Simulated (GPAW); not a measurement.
# Cost against accuracy in the optics of FeS2 (Marcasite)

How far do the settings move the optical read-outs of FeS2 (Marcasite)? The cell comes from an older database entry, whose edges can differ from later determinations, mostly by under a per cent.

Calculated with GPAW 26.7.0; DFT, LDA, plane-wave PAW (GPAW data sets), scalar-relativistic, RPA, optical limit.

This is a report of a sequence of runs, with most program output left out.

The database entry behind the starting cell differs from later determinations by our own check (an axis about 0.6 % short against later determinations), so it need not match the best structure at ambient conditions.

## (1) The starting structure

Symmetry: Pnnm, No. 58, orthorhombic system. The conventional cell has a = 4.440 Å, b = 5.390 Å, c = 3.370 Å, α = 90.00°, β = 90.00°, γ = 90.00°. Nearest to Fe lie 6 S at 2.21 to 2.24 Å. S has 3 Fe at 2.21 to 2.24 Å and 1 S at 2.25 Å nearest. Farther neighbours and most contacts between anions are not listed.

Coordinates:

```cif
data_structure
_symmetry_space_group_name_H-M 'Pnnm'
_symmetry_Int_Tables_number 58
_cell_length_a 4.4400
_cell_length_b 5.3900
_cell_length_c 3.3700
_cell_angle_alpha 90.000
_cell_angle_beta 90.000
_cell_angle_gamma 90.000
_cell_volume 80.65
loop_
_atom_site_label
_atom_site_type_symbol
_atom_site_symmetry_multiplicity
_atom_site_Wyckoff_symbol
_atom_site_fract_x
_atom_site_fract_y
_atom_site_fract_z
_atom_site_occupancy
Fe1 Fe 2 a 0.50000 0.50000 0.50000 1
S1 S 4 g 0.70300 0.12500 0.50000 1
```

## (2) Ground state

The self-consistent density comes first; it also tells whether there is a gap, which decides the occupations and the need for a Drude term.

This step: DFT, LDA, plane-wave PAW (GPAW data sets), scalar-relativistic, ground state (GPAW 26.7.0).

gs.py

```python
from ase import Atoms
from ase.dft.bandgap import bandgap
from gpaw import GPAW, PW, FermiDirac

atoms = Atoms(['Fe', 'Fe', 'S', 'S', 'S', 'S'],
              cell=[[4.440000000000, 0.000000000000, 0.000000000000],
                    [0.000000000000, 5.390000000000, 0.000000000000],
                    [0.000000000000, 0.000000000000, 3.370000000000]],
              scaled_positions=[[0.500000000000, 0.500000000000, 0.500000000000],
                                [0.000000000000, 0.000000000000, 0.000000000000],
                                [0.703000000000, 0.125000000000, 0.500000000000],
                                [0.797000000000, 0.625000000000, 0.000000000000],
                                [0.297000000000, 0.875000000000, 0.500000000000],
                                [0.203000000000, 0.375000000000, 0.000000000000]],
              pbc=[True, True, True])
atoms.set_initial_magnetic_moments([3.0, 3.0, 0.0, 0.0, 0.0, 0.0])
atoms.calc = GPAW(mode=PW(400), xc='LDA', kpts={'size': (5, 4, 7), 'gamma': True},
                  occupations=FermiDirac(0.05), maxiter=150, txt='gs.txt')
print('energy (eV)', atoms.get_potential_energy())
print('Fermi level (eV)', atoms.calc.get_fermi_level())
print('valence electrons', atoms.calc.get_number_of_electrons())
print('gap (eV)', bandgap(atoms.calc, output=None)[0])
print('direct gap (eV)', bandgap(atoms.calc, direct=True, output=None)[0])
print('moments', atoms.get_magnetic_moments().round(3).tolist())
atoms.calc.write('gs.gpw')
```

Started as:

```console
$ OMP_NUM_THREADS=1 python gs.py
```

Wall time 98 s (1 thread of Arm Neoverse V2, shared host); peak memory 0.23 GiB.

This step gave:

* energy: -43.39 eV
* Fermi energy: 9.822 eV
* gap on the k-mesh: 0.7231 eV
* direct gap on the mesh: 1.017 eV
* electrons: 40

There is a gap, 0.72 eV on this mesh (points off the mesh can give less), so no carriers' term is needed.

## (3) Bands for the response

The response needs many more empty bands than the density does.

This step: DFT, LDA, plane-wave PAW (GPAW data sets), scalar-relativistic, bands at fixed density (GPAW 26.7.0).

nscf.py

```python
from ase.dft.bandgap import bandgap
from gpaw import GPAW, FermiDirac

calc = GPAW('gs.gpw').fixed_density(kpts={'size': (6, 6, 8), 'gamma': True}, nbands=54, convergence={'bands': 48},
                                    occupations=FermiDirac(0.001), txt='nscf.txt')
print('gap (eV)', bandgap(calc, output=None)[0])
print('direct gap (eV)', bandgap(calc, direct=True, output=None)[0])
print('top band over the Fermi level (eV)', min(calc.get_eigenvalues(kpt=k)[47] for k in range(len(calc.get_ibz_k_points()))) - calc.get_fermi_level())
calc.write('full.gpw', mode='all')
```

Started as:

```console
$ OMP_NUM_THREADS=1 python nscf.py
```

Run time: 6.8 min. Hardware: 1 thread; peak memory 0.47 GiB.

Numbers from this step:

* gap on the k-mesh: 0.7529 eV
* direct gap on the mesh: 1.063 eV

## (4) Dielectric function, RPA

Transitions between filled and empty bands, summed over the zone, give the optical response, so mesh, band count and broadening shape it.

The induced potential is part of this response.

This step: DFT, LDA, plane-wave PAW (GPAW data sets), scalar-relativistic, RPA, optical limit (GPAW 26.7.0).

df.py

```python
from gpaw.response.df import DielectricFunction

df = DielectricFunction('full.gpw', frequencies={'type': 'nonlinear', 'domega0': 0.03, 'omega2': 8},
                        ecut=50,
                        eta=0.1,
                        nbands=48,
                        txt='df.txt')
for direction in ['x', 'y', 'z']:
    df.get_dielectric_function(xc='RPA', direction=direction, filename=f'df_{direction}.csv')
```

Started as:

```console
$ OMP_NUM_THREADS=1 python df.py
```

The job ended after 39 s (1 thread; peak memory 0.33 GiB).

Read-outs, printed or worked out from the files:

| Property | Result |
| --- | --- |
| electronic dielectric constant ε∞, mean over x, y and z (by symmetry where fewer were run) | 20.11 |

Sum at mesh points, not converged in k; values under the direct gap are tails of Lorentzian lines. Im ε against photon energy; read off at these points:

```
photon energy (eV)  E ∥ x  E ∥ y  E ∥ z
             0.000      0      0      0
             0.250  0.219  0.160  0.167
             0.500  0.528  0.370  0.399
             0.750   1.20  0.762  0.887
             1.000   4.55   2.42   3.32
             1.250   14.0   6.36   8.46
             1.500   9.41   6.37   7.65
             1.750   13.1   11.3   9.47
             2.000   15.6   18.1   15.7
             2.250   19.2   24.1   19.9
             2.281   19.6   25.0   20.0
             2.500   24.1   24.3   17.1
             2.585   25.8   25.2   16.9
             2.750   23.0   27.8   17.3
             3.000   21.6   21.6   18.0
             3.250   18.5   18.5   14.9
             3.500   16.0   15.5   14.9
             3.750   16.1   15.3   13.4
             4.000   13.3   13.6   15.4
             4.250   11.5   11.9   10.6
             4.500   11.1   9.77   8.01
             4.750   8.98   10.1   6.65
             5.000   8.77   9.78   6.37
             5.250   9.70   8.46   5.23
             5.500   8.87   8.01   6.13
             5.750   7.91   6.97   5.66
             6.000   8.02   7.04   5.41
             6.250   6.73   5.56   5.32
             6.500   6.94   5.45   5.14
             6.750   6.81   4.83   4.53
             7.000   5.78   4.27   4.38
             7.250   5.25   3.85   4.22
             7.500   5.23   4.38   5.04
             7.750   5.32   3.69   5.06
             8.000   4.72   3.91   4.62
             8.250   4.75   3.83   4.58
             8.500   4.37   4.20   3.93
             8.750   3.97   4.73   4.26
             9.000   4.97   5.93   4.21
             9.250   4.34   5.50   4.26
             9.500   4.20   5.60   5.77
             9.750   3.81   4.96   6.03
            10.000   4.38   5.76   6.00
            10.250   4.39   6.71   5.80
            10.500   4.30   5.91   6.49
            10.750   4.80   5.42   6.55
            11.000   4.71   5.63   6.13
            11.250   5.29   4.78   5.82
            11.500   5.10   4.71   5.59
            11.750   5.22   4.67   5.36
            12.000   5.67   4.88   5.89
            12.250   6.28   5.93   7.65
            12.423   6.97   7.20   8.29
            12.500   6.96   7.63   8.23
            12.750   6.31   6.60   5.67
```

The most distinct maxima of the Im ε (E ∥ x) lie at 1.25, 2.59 and 12.42 eV, the highest at 2.59 eV. 

## (5) Tetrahedron sum

Tetrahedron integration interpolates energies linearly between mesh points.

df.py, as its differences from that of step 4:

```diff
@@ -6,4 +6,5 @@
                         nbands=48,
+                        integrationmode='tetrahedron integration',
                         txt='df.txt')
-for direction in ['x', 'y', 'z']:
+for direction in ['x']:
     df.get_dielectric_function(xc='RPA', direction=direction, filename=f'df_{direction}.csv')
```

Started as:

```console
$ OMP_NUM_THREADS=1 python df.py
```

Wall time 67 s (1 thread); peak memory 0.33 GiB.

This step gave:

| Item | Value |
| --- | --- |
| electronic dielectric constant ε∞ along x | 21.25 |

The tetrahedron sum gives smoother curves; where it departs from the point sum, at least one of the two isn't converged on this mesh.

The runs together. Im ε against photon energy; read off at these points:

```
photon energy (eV)  base run  tetrahedron sum
             0.000         0                0
             0.250     0.219            0.195
             0.500     0.528            0.456
             0.750      1.20            0.955
             1.000      4.55             2.79
             1.250      14.0             11.2
             1.500      9.41             12.2
             1.750      13.1             13.6
             2.000      15.6             14.9
             2.250      19.2             18.9
             2.500      24.1             22.1
             2.585      25.8             24.5
             2.663      24.6             25.7
             2.750      23.0             25.0
             3.000      21.6             21.9
             3.250      18.5             17.4
             3.500      16.0             15.7
             3.750      16.1             15.4
             4.000      13.3             13.9
             4.250      11.5             12.0
             4.500      11.1             11.5
             4.750      8.98             9.77
             5.000      8.77             8.71
             5.250      9.70             9.18
             5.500      8.87             9.51
             5.750      7.91             8.19
             6.000      8.02             7.86
             6.250      6.73             6.37
             6.500      6.94             6.58
             6.750      6.81             6.88
             7.000      5.78             6.10
             7.250      5.25             5.33
             7.500      5.23             5.16
             7.750      5.32             5.22
             8.000      4.72             4.97
             8.250      4.75             4.81
             8.500      4.37             4.37
             8.750      3.97             4.35
             9.000      4.97             4.65
             9.250      4.34             4.54
             9.500      4.20             4.16
             9.750      3.81             4.12
            10.000      4.38             4.55
            10.250      4.39             4.54
            10.500      4.30             4.48
            10.750      4.80             4.81
            11.000      4.71             4.78
            11.250      5.29             4.90
            11.500      5.10             5.01
            11.750      5.22             4.98
            12.000      5.67             5.30
            12.250      6.28             6.54
            12.423      6.97             7.53
            12.500      6.96             7.51
            12.750      6.31             6.14
```

ε∞ along x goes from 21.6 to 21.3, at about the same cost with the bands' step included (this step alone took 67 s, against 39 s). The two runs hold different numbers of directions, so their times don't compare closely.

## (6) Broadening, 0.5 eV

The broadening is typed; it stands in for lifetimes and for the finite mesh, and it sets peak heights.

df.py, as its differences from that of step 5:

```diff
@@ -4,5 +4,4 @@
                         ecut=50,
-                        eta=0.1,
+                        eta=0.5,
                         nbands=48,
-                        integrationmode='tetrahedron integration',
                         txt='df.txt')
```

Started as:

```console
$ OMP_NUM_THREADS=1 python df.py
```

Run time: 40 s. Hardware: 1 thread; peak memory 0.33 GiB.

This step gave:

- electronic dielectric constant ε∞ along x: 20.69

The runs together. The Im ε by photon energy; read off at these points:

```
photon energy (eV)  base run  broadening, 0.5 eV
             0.000         0                   0
             0.250     0.219               0.887
             0.500     0.528                1.97
             0.750      1.20                3.50
             1.000      4.55                5.66
             1.250      14.0                7.94
             1.500      9.41                9.63
             1.750      13.1                11.4
             2.000      15.6                13.4
             2.250      19.2                15.3
             2.500      24.1                16.8
             2.585      25.8                17.1
             2.750      23.0                17.3
             3.000      21.6                16.8
             3.250      18.5                15.8
             3.500      16.0                14.7
             3.750      16.1                13.7
             4.000      13.3                12.5
             4.250      11.5                11.4
             4.500      11.1                10.5
             4.750      8.98                9.70
             5.000      8.77                9.16
             5.250      9.70                8.79
             5.500      8.87                8.38
             5.750      7.91                7.92
             6.000      8.02                7.48
             6.250      6.73                7.05
             6.500      6.94                6.71
             6.750      6.81                6.38
             7.000      5.78                6.00
             7.250      5.25                5.66
             7.500      5.23                5.42
             7.750      5.32                5.22
             8.000      4.72                5.01
             8.250      4.75                4.81
             8.500      4.37                4.64
             8.750      3.97                4.55
             9.000      4.97                4.53
             9.250      4.34                4.47
             9.500      4.20                4.39
             9.750      3.81                4.36
            10.000      4.38                4.40
            10.250      4.39                4.46
            10.500      4.30                4.54
            10.750      4.80                4.66
            11.000      4.71                4.79
            11.250      5.29                4.92
            11.500      5.10                5.05
            11.750      5.22                5.19
            12.000      5.67                5.38
            12.250      6.28                5.57
            12.423      6.97                5.64
            12.500      6.96                5.63
            12.750      6.31                5.48
```

ε∞ along x goes from 21.6 to 20.7, at about the same cost with the bands' step included (this step alone took 40 s, against 39 s). The two runs hold different numbers of directions, so their times don't compare closely.

## (7) Runs side by side

Times include the step that made the bands; memory is that of the last step alone.

Times are for 1 thread of Arm Neoverse V2, shared host. The series side by side:

```
no.                       run  electronic dielectric constant ε∞ along x     time  memory (GiB)
  1  dielectric function, RPA                                      21.59  7.4 min          0.33
  2           tetrahedron sum                                      21.25  7.9 min          0.33
  3        broadening, 0.5 eV                                      20.69  7.4 min          0.33
```

## (8) Outcome

```yaml
electronic_dielectric_constant_eps_infinity_mean_over_x_y_and_z_by_symmetry_where_fewer_were_run_rpa: 20.1
```

ε∞ moves most in “broadening, 0.5 eV, E ∥ x” (-4 %) and “tetrahedron sum, E ∥ x” (-2 %). On the mesh the gap is 0.75 eV and the least direct gap 1.06 eV, so on this mesh the band edges lie at different points. Across the runs of step 7 the electronic dielectric constant ε∞ along x runs from 20.7 (broadening, 0.5 eV) to 21.6 (dielectric function, RPA). Excitons and phonon-assisted transitions are missing; LDA gaps are as a rule too small, which pulls the onset down and ε∞ up. The magnetic state comes from one start and need not be the lowest. The curves end at 13 eV, about where the summed bands run out. In this version of GPAW the matrix elements of the optical limit are incomplete, which can lower ε − 1 by up to a tenth where first-row anions or d states rule, and shift it by more in d metals. In the base run the sum runs over mesh points 0.24 Å⁻¹ apart with no interpolation, so peaks are partly noise of the mesh; over so small a direct gap single mesh points weigh heavily, so ε∞, n and their changes from run to run can be far off.

[Machine, clock and banner lines and Python warnings are left out of the logs.]

[Logs are printed without paths, hosts, clocks, repeated set-up lines and the standing remarks that a program may print on its own settings, such as how far it seeks lower states.]

[Hosts, paths, dates, database ids (printed as entryN), source tags and the programs' standing remarks are cut or masked in the printed files.]
